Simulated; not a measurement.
# SnO2 (Cassiterite, P4_2/mnm): ε∞ across the axis, mean against volume, fitted and tested on a withheld row

System: SnO2 (Cassiterite, P4_2/mnm), 4 O and 2 Sn in the cell. From the study “SnO2 (Cassiterite, P4_2/mnm): zone-centre modes under pressure”.

Method: DFT PBE, scalar-relativistic, plane waves, PAW; PAW set soft_1. Settings shared by all rows: cutoff 420 eV. Spin-orbit coupling is left out, which can matter for the heavy elements here. Only the zone centre was solved, so an instability at another wavevector cannot show here.

Each row is one cell with its response, relaxed at fixed volume as far as symmetry leaves anything free; energies are extrapolated to zero smearing, and E0 is that at rest; the axis is the Cartesian z axis of the cell; imaginary frequencies occur in the series; shape and atoms are relaxed in each cell where symmetry leaves them free.

Results; the value marked ? is withheld:

```csv
volume (Å³/atom),"ε∞ across the axis, mean"
11.319,4.122
11.571,4.221
11.822,4.333
12.074,4.459
12.325,4.603
12.451,4.681
12.577,4.766
12.828,4.950
13.08,?
13.331,5.395
```

**Question.** Fit the rows given and predict the ε∞ across the axis, mean at volume = 13.08 Å³/atom.

**Law.** No simple law fixes how ε∞ follows the volume; over a few percent its logarithm is smooth, so a cubic in u = ln(V/12.451) is fitted. In symbols, ln ε∞ = c0 + c1 u + c2 u² + c3 u³.

**Fit.** Least squares on 9 rows gives c0 = 1.54364, c1 = 1.7197, c2 = 4.73414 and c3 = 7.40706.

```csv
volume (Å³/atom),ln ε∞,computed,fit,computed − fit
11.319,1.4163,4.122,4.1219,0.0001
11.571,1.4401,4.221,4.2211,-0.0001
11.822,1.4663,4.333,4.3327,0.0003
12.074,1.4949,4.459,4.4594,-0.0004
12.325,1.5267,4.603,4.6026,0.0004
12.451,1.5435,4.681,4.6816,-0.0006
12.577,1.5615,4.766,4.7657,0.0003
12.828,1.5994,4.950,4.9498,0.0002
13.331,1.6855,5.395,5.3952,-0.0002
```

At u = 0 the slope d ln ε∞ / d ln V is 1.72, so ε∞ rises as the cell expands.

**Prediction.** At volume = 13.08 Å³/atom, the fit gives ln ε∞ = 1.6408, so the law predicts 5.1592. The computed value is 5.159, within one unit of its last digit of the prediction. The row lies between fitted rows, so this is an interpolation.

Measured cost of this study's runs, whether or not they are used above (PBE, SnO2, 6 atoms, cutoff 420 eV), all on 4 threads of Arm Neoverse N1, shared host:

| run | k-mesh | runs | wall time |
| --- | --- | --- | --- |
| cell relaxation | 4×4×6 | 1 | 6.5 s |
| cell relaxation | 6×6×8 | 1 | 20 s |
| cell relaxation | 10×10×12 | 10 | 21 to 70 s each |
| DFPT phonons and Raman tensors | 10×10×12 | 1 | 21 min |
| DFPT phonons | 10×10×12 | 9 | 8.5 to 11 min each |

[Logs are printed without paths, hosts, clocks, repeated set-up lines and the standing remarks that a program may print on its own settings, such as how far it seeks lower states.]

[Hosts, paths, dates, database ids (printed as entryN), source tags and the programs' standing remarks are cut or masked in the printed files.]
